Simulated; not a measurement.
# Quasi-harmonic thermodynamics of CaS (Oldhamite, Fm-3m), part 2 of 3

Wanted: α(T), C_P(T) and B(T) of CaS (Oldhamite) in the quasi-harmonic approximation.

Measurements to reproduce:
- heat capacity C_P per formula unit 47.4 J/mol/K near room temperature (given in “High-Throughput Prediction of Finite-Temperature Properties using the Quasi-Harmonic Approximation”, 2016, arXiv:1603.06924)

DFT LDA, scalar-relativistic, plane waves, PAW.

So far. Step 2 (Probe on a coarse mesh): The start is under -3.8 GPa at this level and looks like an insulator or semiconductor on this mesh. Step 4 (Tight relaxation): The residual pressure is 0.0097 GPa, small enough for phonons.

The database entry behind the starting cell differs from later determinations by our own check (0.1 to 0.3 % short, probably kX units), so it need not match the best structure at ambient conditions.

**5. Phonons on strained cells, cutoff 487.2 eV, k-mesh 8×8×8**

The study relaxes the crystal at several strains, solves the phonons on some of them and minimises the free energy at each temperature (static energy, vibrations, the electrons in a metal, and PV under a set pressure); the q-mesh sets how far the force constants reach.

The input, input.yaml:

```yaml
crystal:
  lattice:
    - [0.0, 2.7818840128, 2.7818840128]
    - [2.7818840128, 0.0, 2.7818840128]
    - [2.7818840128, 2.7818840128, 0.0]
  atoms:
    - { symbol: Ca, position: [0.0, 0.0, 0.0] }
    - { symbol: S, position: [0.5, 0.5, 0.5] }
kpoints:
  mp_grid: { grid: [8, 8, 8] }
hamiltonian:
  xc: lda
scf:
  occupations: { method: fixed }
output:
  eigenvalues: true
phonons:
  method: dfpt
  qmesh: [2, 2, 2]
  temperatures: { t_max: 800.0, t_step: 50 }
  thermal_expansion: {}
```

Started as:

```bash
$ dft run input.yaml --threads 4 --pin off --max-ram 16384MiB --backend cpu --events-out ev --progress --plain --runs-dir out
```

Numbers of over 12 decimals in the logs are rounded to 6 here.

Log:

```text
[...]
Crystal: 2 atoms, lattice volume = 43.057 Å³
Basis set: ecut = 487.2 eV, 1067 PW (Γ), exchange–correlation on 60×60×60 points (8 copies of the dense FFT grid, shifted against one another)
Bands: 12, of which v1, the nominal top of the filled ones, is band 8 counted from 1 (7 counted from 0)
Symmetry: 48 space group operations
[...]
k-points: 29 of 512
[...]
SCF iter   1: F=—  HF=-2646.705306 eV  |F-HF|=—  |Δ(HF+E_count)|=         —  Δρ=5.90e-3  dr2=1.41e-2  ethr=1.77e-3  ⟨swp⟩=4.2  Hψ=1976  notcnv=0  defer=17
[...]
SCF iter   8: F=-2646.700707 eV  HF=-2646.700707 eV  |F-HF|=9.09e-13  |Δ(HF+E_count)|=  2.73e-12  Δρ=8.38e-8  dr2=1.98e-12  ethr=1.00e-12  ⟨swp⟩=6.4  Hψ=1930  notcnv=0
SCF 1 converged in 8 iterations: F = -2646.700707 eV  dr2 = 1.98e-12
[...]
relax step   1: F+E_penalty+E_count = -2646.70070721 eV  Δ(F+E_penalty+E_count) = +0.000e0 eV  max|allowed force component| = 4.240e-30 eV/Å  Δτ_max = 0.0000 Å  (8 SCF iters, accepted)
SCF converged after 8 iterations
Free energy (F): -2646.700707 eV
[...]
Internal energy: -2646.700707 eV  (E = F + TS)
E sigma→0 (E₀):  -2646.700707 eV
Fermi energy:    6.494350 eV
[...]
--- Stress (GPa, compression-positive) ---
        0.008660      -0.000000       0.000000
       -0.000000       0.008660       0.000000
       -0.000000       0.000000       0.008660
  P = ⅓ Tr σ = 0.0087 GPa (0.087 kbar)
--- Band table (eV; the first three rows and the last of 29) ---
  k-point 0: bands = [... 4 lower, -5.0496, 6.4943, 6.4943, 6.4943, 10.4319, 10.4319, 10.4319, 10.8220]
  k-point 1: bands = [... 4 lower, -4.9182, 5.7594, 6.2236, 6.2236, 10.4743, 10.6855, 10.6855, 11.5989]
  k-point 2: bands = [... 4 lower, -4.5838, 4.4761, 5.7074, 5.7074, 10.6234, 11.3253, 11.3253, 12.7441]
  k-point 28: bands = [... 4 lower, -4.1785, 4.5383, 4.5383, 4.7537, 11.2028, 11.2028, 12.5164, 13.0700]
── thermal expansion: 3 new cells, 3 in all ──
thermal expansion: relaxation of cell 2
thermal expansion: relaxation of cell 3
── thermal expansion: 2 new cells, 5 in all ──
thermal expansion: relaxation of cell 4
thermal expansion: lower-state search of cell 4
thermal expansion: phonons of cell 4
thermal expansion: relaxation of cell 5
thermal expansion: phonons of cell 5
── thermal expansion: 5 new cells, 10 in all ──
thermal expansion: relaxation of cell 6
thermal expansion: relaxation of cell 7
thermal expansion: relaxation of cell 8
thermal expansion: relaxation of cell 9
thermal expansion: relaxation of cell 10
thermal expansion: phonons of cell 6
thermal expansion: phonons of cell 7
WARN: thermal expansion: narrow_supercell: the supercell is narrow for a crystal that has a band gap and may be polar, so the expansion can be far off: type phonons.supercell or phonons.qmesh [3, 3, 3] or more in a new run
--- Relaxed structure (1 steps of the walk, 1 accepted, 0 SCFs on fresh bases) ---
  F+E_penalty+E_count = -2646.70070721 eV   max|allowed force component| = 4.240e-30 eV/Å
  atoms:
    - { symbol: Ca, position: [0.0, 0.0, 0.0] }
    - { symbol: S, position: [0.5, 0.5, 0.5] }
--- Thermal expansion: 10 cells in 3 rounds, 0 GPa ---
  no lower state was reached at cell 4
  without vibrations: a 3.93435, b 3.93435, c 3.93435 Å, V 43.0629 Å³, B 67.61 GPa
  at 0 K: a 3.94289, b 3.94289, c 3.94289 Å, V 43.3440 Å³, B 66.39 GPa
  zero-point expansion: a +0.217, b +0.217, c +0.217, V +0.653 %
      T/K        a/Å        b/Å        c/Å       V/Å³ | expansion of a, b, c, V (1e-6/K)   | that of V in the mean from 25 °C | C_P, C_V (J/mol K of the cell) | B_T, B_S (GPa)
     0.00    3.94289    3.94289    3.94289    43.3440 |    0.00    0.00    0.00    0.00 |   24.40 |     0.000     0.000 |    66.39    66.39
   100.00    3.94379    3.94379    3.94379    43.3736 |    6.71    6.71    6.71   20.12 |   33.29 |    25.766    25.697 |    66.02    66.20
   200.00    3.94761    3.94761    3.94761    43.4999 |   11.66   11.66   11.66   34.98 |   37.73 |    41.858    41.442 |    64.88    65.53
   298.15    3.95250    3.95250    3.95250    43.6616 |   13.31   13.31   13.31   39.94 |       - |    46.634    45.839 |    63.62    64.72
   350.00    3.95528    3.95528    3.95528    43.7539 |   13.82   13.82   13.82   41.46 |   40.78 |    47.915    46.917 |    62.93    64.27
   450.00    3.96090    3.96090    3.96090    43.9407 |   14.54   14.54   14.54   43.63 |   42.10 |    49.476    48.081 |    61.57    63.36
   550.00    3.96678    3.96678    3.96678    44.1367 |   15.12   15.12   15.12   45.36 |   43.21 |    50.493    48.683 |    60.18    62.42
   650.00    3.97289    3.97289    3.97289    44.3409 |   15.65   15.65   15.65   46.95 |   44.22 |    51.280    49.032 |    58.76    61.45
   750.00    3.97922    3.97922    3.97922    44.5531 |   16.17   16.17   16.17   48.52 |   45.19 |    51.966    49.252 |    57.30    60.46
   800.00    3.98246    3.98246    3.98246    44.6622 |   16.44   16.44   16.44   49.32 |   45.67 |    52.292    49.332 |    56.56    59.95
  the static fit leaves 0.000 meV an atom of the energies and, of the stresses, 0.000 GPa of each cell's largest along a strain (root mean squares over the cells), whose Pulay part it has at -0.007 GPa
  vibrations' free energy: its fit passes through its cells
  the electrons' free energy at temperature is not in it: every band gap is over 0.83 eV
  free energies summed between the sampled wave vectors
  estimated error of the fitted expansion in any direction: up to 0.026e-6/K, at 800 K, with few degrees of freedom (an estimate, not a bound: it was exceeded on models of known expansion)
  by sums over the sampled wave vectors an expansion of the volume parts by up to 1.50e-6/K
  by a static energy of one degree less an expansion of the volume parts by up to 0.05e-6/K
  band gaps on the cells' k-points are 1.887 to 2.158 eV
  narrow_supercell: the supercell is narrow for a crystal that has a band gap and may be polar, so the expansion can be far off: type phonons.supercell or phonons.qmesh [3, 3, 3] or more in a new run
```

The job ended after 71 s (4 threads of Arm Neoverse V1, shared host; peak memory 0.6 GiB).

This step gave:

| Property | Result |
| --- | --- |
| pressure | 0.008660 GPa |
| volume expansion coefficient at 298 K | 39.94 1e-6/K |
| C_P at 298 K | 23.32 J/mol-atom/K |
| entropy at 298 K | 27.55 J/mol-atom/K |
| isothermal bulk modulus at 298 K | 63.62 GPa |
| Grüneisen parameter at 298 K | 1.458 |
| volume at 298 K | 21.83 Å³/atom |
| principal linear expansion coefficients at 298 K | 13.31, 13.31, 13.31 1e-6/K |

Strained cells of the study; zero-point energy where phonons were solved; the pressures are stresses at a fixed cutoff and can carry an offset from the finite basis. Expansion cells, by row:

```tsv
cell	|a| (Å)	|b| (Å)	|c| (Å)	V (Å³/atom)	E - E_lowest (meV/atom)	pressure, compression positive (GPa)	gap (eV)	zero-point energy (meV/atom)
1	3.934	3.934	3.934	21.53	0	0.002	1.973	-
2	3.966	3.966	3.966	22.05	2.524	-1.536	2.038	-
3	3.903	3.903	3.903	21.02	2.669	1.701	1.904	-
4	3.935	3.935	3.935	21.54	0	-0.021	1.974	38.63
5	3.954	3.954	3.954	21.86	1.034	-1	2.015	37.76
6	3.977	3.977	3.977	22.24	4.703	-2.063	2.061	36.74
7	3.999	3.999	3.999	22.61	10.41	-2.983	2.101	35.8
8	3.896	3.896	3.896	20.9	4.099	2.13	1.887	-
9	3.915	3.915	3.915	21.22	1	1.022	1.932	-
10	4.031	4.031	4.031	23.15	22.75	-4.227	2.158	-
```

Quasi-harmonic; a, b, c are the run's own cell vectors. Expansion, by row:

```tsv
T (K)	a (Å)	b (Å)	c (Å)	alpha (deg)	beta (deg)	gamma (deg)	cell volume (Å³/cell)	alpha_a (1e-6/K)	alpha_b (1e-6/K)	alpha_c (1e-6/K)	alpha_V (1e-6/K)	C_P (J/mol-atom/K)	C_V (J/mol-atom/K)	S (J/mol-atom/K)	B_T (GPa)	B_S (GPa)	Grueneisen	extrapolation	fit error (1e-6/K)
0	3.943	3.943	3.943	60	60	60	43.34	0	0	0	0	0	0	0	66.39	66.39	-	0	0
50	3.943	3.943	3.943	60	60	60	43.35	1.57	1.57	1.57	4.72	3.641	3.64	1.165	66.36	66.37	1.122	0	0
100	3.944	3.944	3.944	60	60	60	43.37	6.71	6.71	6.71	20.12	12.88	12.85	6.664	66.02	66.2	1.35	0	0
150	3.945	3.945	3.945	60	60	60	43.43	9.94	9.94	9.94	29.83	18.22	18.11	13.02	65.49	65.9	1.411	0	0
200	3.948	3.948	3.948	60	60	60	43.5	11.66	11.66	11.66	34.98	20.93	20.72	18.68	64.88	65.53	1.435	0	0.01
250	3.95	3.95	3.95	60	60	60	43.58	12.67	12.67	12.67	38.01	22.43	22.12	23.52	64.25	65.13	1.448	0	0.01
298.1	3.953	3.953	3.953	60	60	60	43.66	13.31	13.31	13.31	39.94	23.32	22.92	27.55	63.62	64.72	1.457	0	0.01
300	3.953	3.953	3.953	60	60	60	43.66	13.33	13.33	13.33	40	23.34	22.94	27.7	63.59	64.71	1.458	0	0.01
350	3.955	3.955	3.955	60	60	60	43.75	13.82	13.82	13.82	41.46	23.96	23.46	31.34	62.93	64.27	1.465	0	0.01
400	3.958	3.958	3.958	60	60	60	43.85	14.21	14.21	14.21	42.63	24.4	23.8	34.57	62.26	63.82	1.472	0	0.01
450	3.961	3.961	3.961	60	60	60	43.94	14.54	14.54	14.54	43.63	24.74	24.04	37.47	61.57	63.36	1.478	0	0.01
500	3.964	3.964	3.964	60	60	60	44.04	14.84	14.84	14.84	44.52	25.01	24.21	40.09	60.88	62.89	1.484	0	0.01
550	3.967	3.967	3.967	60	60	60	44.14	15.12	15.12	15.12	45.36	25.25	24.34	42.48	60.18	62.42	1.49	0	0.01
600	3.97	3.97	3.97	60	60	60	44.24	15.39	15.39	15.39	46.16	25.45	24.44	44.69	59.47	61.94	1.496	0	0.01
650	3.973	3.973	3.973	60	60	60	44.34	15.65	15.65	15.65	46.95	25.64	24.52	46.73	58.76	61.45	1.502	0	0.01
700	3.976	3.976	3.976	60	60	60	44.45	15.91	15.91	15.91	47.73	25.82	24.58	48.64	58.03	60.96	1.508	0	0.01
750	3.979	3.979	3.979	60	60	60	44.55	16.17	16.17	16.17	48.52	25.98	24.63	50.43	57.3	60.46	1.514	0	0.02
800	3.982	3.982	3.982	60	60	60	44.66	16.44	16.44	16.44	49.32	26.15	24.67	52.11	56.56	59.95	1.521	0	0.03
```

Table of expansion coefficient by temperature; values in 1e-6/K:

```tsv
temperature (K)	volume	principal 1
0	0	0
50	4.72	1.57
100	20.1	6.71
150	29.8	9.94
200	35.0	11.7
250	38.0	12.7
298	39.9	13.3
300	40	13.3
350	41.5	13.8
400	42.6	14.2
450	43.6	14.5
500	44.5	14.8
550	45.4	15.1
600	46.2	15.4
650	47.0	15.7
700	47.7	15.9
750	48.5	16.2
800	49.3	16.4
```

At 298 K the volume expansion is 39.9 × 10⁻⁶/K and B_T is 63.6 GPa. The log warns that this q-mesh is too narrow, so the figure can be far off. The program raised the cutoff to 487.2 eV by itself: with no cutoff typed, the study takes about 1.16 times the default for its relaxations and scales it with the volume for the phonons.

**6. The quasi-harmonic study, k-mesh 4×4×4, q-mesh 4×4×4**

Thermal expansion follows from how the free energy of the vibrations (and of the electrons in a metal) changes with strain, so the program makes strained cells, their phonons and a fit in one run.

Edit input.yaml of step 5 so:

```diff
@@ -9,3 +9,3 @@
 kpoints:
-  mp_grid: { grid: [8, 8, 8] }
+  mp_grid: { grid: [4, 4, 4] }
 hamiltonian:
@@ -18,3 +18,3 @@
   method: dfpt
-  qmesh: [2, 2, 2]
+  qmesh: [4, 4, 4]
   temperatures: { t_max: 800.0, t_step: 50 }
```

Log:

```text
[...]
Crystal: 2 atoms, lattice volume = 43.057 Å³
Basis set: ecut = 487.2 eV, 1067 PW (Γ), exchange–correlation on 60×60×60 points (8 copies of the dense FFT grid, shifted against one another)
Bands: 12, of which v1, the nominal top of the filled ones, is band 8 counted from 1 (7 counted from 0)
Symmetry: 48 space group operations
[...]
k-points: 8 of 64
[...]
SCF iter   1: F=—  HF=-2646.688637 eV  |F-HF|=—  |Δ(HF+E_count)|=         —  Δρ=5.55e-3  dr2=1.07e-2  ethr=1.77e-3  ⟨swp⟩=4.5  Hψ=547  notcnv=0  defer=4
[...]
SCF iter   8: F=-2646.685006 eV  HF=-2646.685006 eV  |F-HF|=1.36e-12  |Δ(HF+E_count)|=  1.36e-11  Δρ=9.20e-8  dr2=2.18e-12  ethr=1.00e-12  ⟨swp⟩=6.5  Hψ=474  notcnv=0
SCF 1 converged in 8 iterations: F = -2646.685006 eV  dr2 = 2.18e-12
[...]
relax step   1: F+E_penalty+E_count = -2646.68500577 eV  Δ(F+E_penalty+E_count) = +0.000e0 eV  max|allowed force component| = 4.437e-30 eV/Å  Δτ_max = 0.0000 Å  (8 SCF iters, accepted)
SCF converged after 8 iterations
Free energy (F): -2646.685006 eV
[...]
Internal energy: -2646.685006 eV  (E = F + TS)
E sigma→0 (E₀):  -2646.685006 eV
Fermi energy:    6.507399 eV
[...]
--- Stress (GPa, compression-positive) ---
        0.173519      -0.000000       0.000000
       -0.000000       0.173519       0.000000
        0.000000      -0.000000       0.173519
  P = ⅓ Tr σ = 0.1735 GPa (1.735 kbar)
--- Band table (eV; the first three rows and the last of 8) ---
  k-point 0: bands = [... 4 lower, -5.0364, 6.5074, 6.5074, 6.5074, 10.4306, 10.4306, 10.4306, 10.8270]
  k-point 1: bands = [... 4 lower, -4.5701, 4.4852, 5.7183, 5.7183, 10.6239, 11.3238, 11.3238, 12.7449]
  k-point 2: bands = [... 4 lower, -4.0373, 3.0739, 5.1637, 5.1637, 11.6448, 12.6084, 12.7178, 12.7178]
  k-point 7: bands = [... 4 lower, -4.1636, 4.5470, 4.5470, 4.7634, 11.2036, 11.2036, 12.5162, 13.0684]
── thermal expansion: 3 new cells, 3 in all ──
thermal expansion: relaxation of cell 2
thermal expansion: relaxation of cell 3
── thermal expansion: 2 new cells, 5 in all ──
thermal expansion: relaxation of cell 4
thermal expansion: lower-state search of cell 4
thermal expansion: phonons of cell 4
thermal expansion: relaxation of cell 5
thermal expansion: phonons of cell 5
── thermal expansion: 5 new cells, 10 in all ──
thermal expansion: relaxation of cell 6
thermal expansion: relaxation of cell 7
thermal expansion: relaxation of cell 8
thermal expansion: relaxation of cell 9
thermal expansion: relaxation of cell 10
thermal expansion: phonons of cell 6
thermal expansion: phonons of cell 7
--- Relaxed structure (1 steps of the walk, 1 accepted, 0 SCFs on fresh bases) ---
  F+E_penalty+E_count = -2646.68500577 eV   max|allowed force component| = 4.437e-30 eV/Å
  atoms:
    - { symbol: Ca, position: [0.0, 0.0, 0.0] }
    - { symbol: S, position: [0.5, 0.5, 0.5] }
--- Thermal expansion: 10 cells in 3 rounds, 0 GPa ---
  no lower state was reached at cell 4
  without vibrations: a 3.93752, b 3.93752, c 3.93752 Å, V 43.1673 Å³, B 67.77 GPa
  at 0 K: a 3.94591, b 3.94591, c 3.94591 Å, V 43.4437 Å³, B 66.53 GPa
  zero-point expansion: a +0.213, b +0.213, c +0.213, V +0.640 %
[...]
0.00    3.94591    3.94591    3.94591    43.4437 |    0.00    0.00    0.00    0.00 |   24.29 |     0.000     0.000 |    66.53    66.53
   100.00    3.94681    3.94681    3.94681    43.4735 |    6.71    6.71    6.71   20.12 |   33.12 |    26.028    25.958 |    66.14    66.32
   200.00    3.95063    3.95063    3.95063    43.5996 |   11.60   11.60   11.60   34.79 |   37.51 |    41.974    41.561 |    64.96    65.60
   298.15    3.95549    3.95549    3.95549    43.7607 |   13.23   13.23   13.23   39.70 |       - |    46.687    45.898 |    63.65    64.75
   350.00    3.95825    3.95825    3.95825    43.8527 |   13.74   13.74   13.74   41.23 |   40.54 |    47.950    46.961 |    62.94    64.27
   450.00    3.96385    3.96385    3.96385    44.0389 |   14.47   14.47   14.47   43.42 |   41.87 |    49.492    48.107 |    61.54    63.31
   550.00    3.96971    3.96971    3.96971    44.2346 |   15.07   15.07   15.07   45.20 |   43.00 |    50.500    48.700 |    60.09    62.31
   650.00    3.97581    3.97581    3.97581    44.4387 |   15.62   15.62   15.62   46.86 |   44.03 |    51.284    49.045 |    58.62    61.29
   750.00    3.98213    3.98213    3.98213    44.6511 |   16.17   16.17   16.17   48.51 |   45.03 |    51.971    49.261 |    57.11    60.25
   800.00    3.98538    3.98538    3.98538    44.7605 |   16.45   16.45   16.45   49.35 |   45.52 |    52.299    49.340 |    56.34    59.72
[...]
vibrations' free energy: its fit passes through its cells
  the electrons' free energy at temperature is not in it: every band gap is over 0.83 eV
  free energies summed between the sampled wave vectors
[...]
band gaps on the cells' k-points are 1.880 to 2.151 eV
```

Elapsed: 76 s, on 4 threads; peak memory 0.51 GiB; 4.3 min of CPU time.

A gap read on the k-mesh alone can miss the band edges.

Numbers from this step:

* pressure: 0.1735 GPa
* gap on the k-mesh: 1.960 eV
* volume expansion coefficient at 298 K: 39.7 1e-6/K
* C_P at 298 K: 23.34 J/mol-atom/K
* entropy at 298 K: 27.82 J/mol-atom/K
* isothermal bulk modulus at 298 K: 63.65 GPa
* Grüneisen parameter at 298 K: 1.451
* volume at 298 K: 21.88 Å³/atom
* principal linear expansion coefficients at 298 K: 13.23, 13.23, 13.23 1e-6/K

Strained cells of the study; zero-point energy where phonons were solved; the pressures are stresses at a fixed cutoff and can carry an offset from the finite basis. Expansion cells, by row:

```tsv
cell	|a| (Å)	|b| (Å)	|c| (Å)	V (Å³/atom)	E - E_lowest (meV/atom)	pressure, compression positive (GPa)	gap (eV)	zero-point energy (meV/atom)
1	3.934	3.934	3.934	21.53	0.027	0.167	1.96	-
2	3.966	3.966	3.966	22.05	2.046	-1.391	2.025	-
3	3.903	3.903	3.903	21.02	3.256	1.888	1.89	-
4	3.938	3.938	3.938	21.59	0	-0.021	1.968	38.27
5	3.957	3.957	3.957	21.91	1.034	-1.003	2.009	37.41
6	3.98	3.98	3.98	22.29	4.629	-2.048	2.054	36.43
7	4.001	4.001	4.001	22.65	10.25	-2.961	2.094	35.51
8	3.899	3.899	3.899	20.95	4.118	2.136	1.88	-
9	3.918	3.918	3.918	21.27	1.005	1.024	1.925	-
10	4.033	4.033	4.033	23.2	22.54	-4.209	2.151	-
```

Quasi-harmonic; a, b, c are the run's own cell vectors. Expansion, by row:

```tsv
T (K)	a (Å)	b (Å)	c (Å)	alpha (deg)	beta (deg)	gamma (deg)	cell volume (Å³/cell)	alpha_a (1e-6/K)	alpha_b (1e-6/K)	alpha_c (1e-6/K)	alpha_V (1e-6/K)	C_P (J/mol-atom/K)	C_V (J/mol-atom/K)	S (J/mol-atom/K)	B_T (GPa)	B_S (GPa)	Grueneisen	extrapolation	fit error (1e-6/K)
0	3.946	3.946	3.946	60	60	60	43.44	0	0	0	0	0	0	0	66.53	66.53	-	0	0
50	3.946	3.946	3.946	60	60	60	43.45	1.58	1.58	1.58	4.75	3.772	3.771	1.255	66.49	66.51	1.097	0	0
100	3.947	3.947	3.947	60	60	60	43.47	6.71	6.71	6.71	20.12	13.01	12.98	6.85	66.14	66.32	1.342	0	0
150	3.948	3.948	3.948	60	60	60	43.53	9.9	9.9	9.9	29.71	18.31	18.2	13.25	65.59	66	1.403	0	0
200	3.951	3.951	3.951	60	60	60	43.6	11.6	11.6	11.6	34.79	20.99	20.78	18.93	64.96	65.6	1.428	0	0.01
250	3.953	3.953	3.953	60	60	60	43.68	12.59	12.59	12.59	37.78	22.47	22.16	23.78	64.3	65.18	1.442	0	0.01
298.1	3.955	3.955	3.955	60	60	60	43.76	13.23	13.23	13.23	39.7	23.34	22.95	27.82	63.65	64.75	1.451	0	0.01
300	3.956	3.956	3.956	60	60	60	43.76	13.25	13.25	13.25	39.76	23.37	22.97	27.97	63.63	64.73	1.451	0	0.01
350	3.958	3.958	3.958	60	60	60	43.85	13.74	13.74	13.74	41.23	23.98	23.48	31.62	62.94	64.27	1.459	0	0.01
400	3.961	3.961	3.961	60	60	60	43.94	14.14	14.14	14.14	42.41	24.41	23.82	34.85	62.24	63.79	1.466	0	0.01
450	3.964	3.964	3.964	60	60	60	44.04	14.47	14.47	14.47	43.42	24.75	24.05	37.74	61.54	63.31	1.473	0	0.01
500	3.967	3.967	3.967	60	60	60	44.14	14.78	14.78	14.78	44.34	25.02	24.22	40.37	60.82	62.81	1.48	0	0.01
550	3.97	3.97	3.97	60	60	60	44.23	15.07	15.07	15.07	45.2	25.25	24.35	42.76	60.09	62.31	1.486	0	0.01
600	3.973	3.973	3.973	60	60	60	44.34	15.35	15.35	15.35	46.04	25.45	24.45	44.97	59.36	61.81	1.492	0	0.01
650	3.976	3.976	3.976	60	60	60	44.44	15.62	15.62	15.62	46.86	25.64	24.52	47.01	58.62	61.29	1.499	0	0.01
700	3.979	3.979	3.979	60	60	60	44.54	15.89	15.89	15.89	47.68	25.82	24.58	48.92	57.87	60.77	1.505	0	0.01
750	3.982	3.982	3.982	60	60	60	44.65	16.17	16.17	16.17	48.51	25.98	24.63	50.71	57.11	60.25	1.512	0	0.02
800	3.985	3.985	3.985	60	60	60	44.76	16.45	16.45	16.45	49.35	26.15	24.67	52.39	56.34	59.72	1.519	0	0.03
```

Expansion coefficient against temperature; values in 1e-6/K:

```tsv
temperature (K)	volume	principal 1
0	0	0
50	4.75	1.58
100	20.1	6.71
150	29.7	9.9
200	34.8	11.6
250	37.8	12.6
298	39.7	13.2
300	39.8	13.2
350	41.2	13.7
400	42.4	14.1
450	43.4	14.5
500	44.3	14.8
550	45.2	15.1
600	46.0	15.3
650	46.9	15.6
700	47.7	15.9
750	48.5	16.2
800	49.4	16.4
```

Changing the q-mesh (2×2×2 → 4×4×4) and the k-mesh (8×8×8 → 4×4×4) takes the volume expansion at 298 K from 39.9 to 39.7 × 10⁻⁶/K and B_T from 63.6 to 63.7 GPa.

(Part 2 of 3 ends here.)

[Logs are printed without paths, hosts, clocks, repeated set-up lines and the standing remarks that a program may print on its own settings, such as how far it seeks lower states.]

[Hosts, paths, dates, database ids (printed as entryN), source tags and the programs' standing remarks are cut or masked in the printed files.]

[A step with changed settings may run another functional than the one named; its input shows which.]
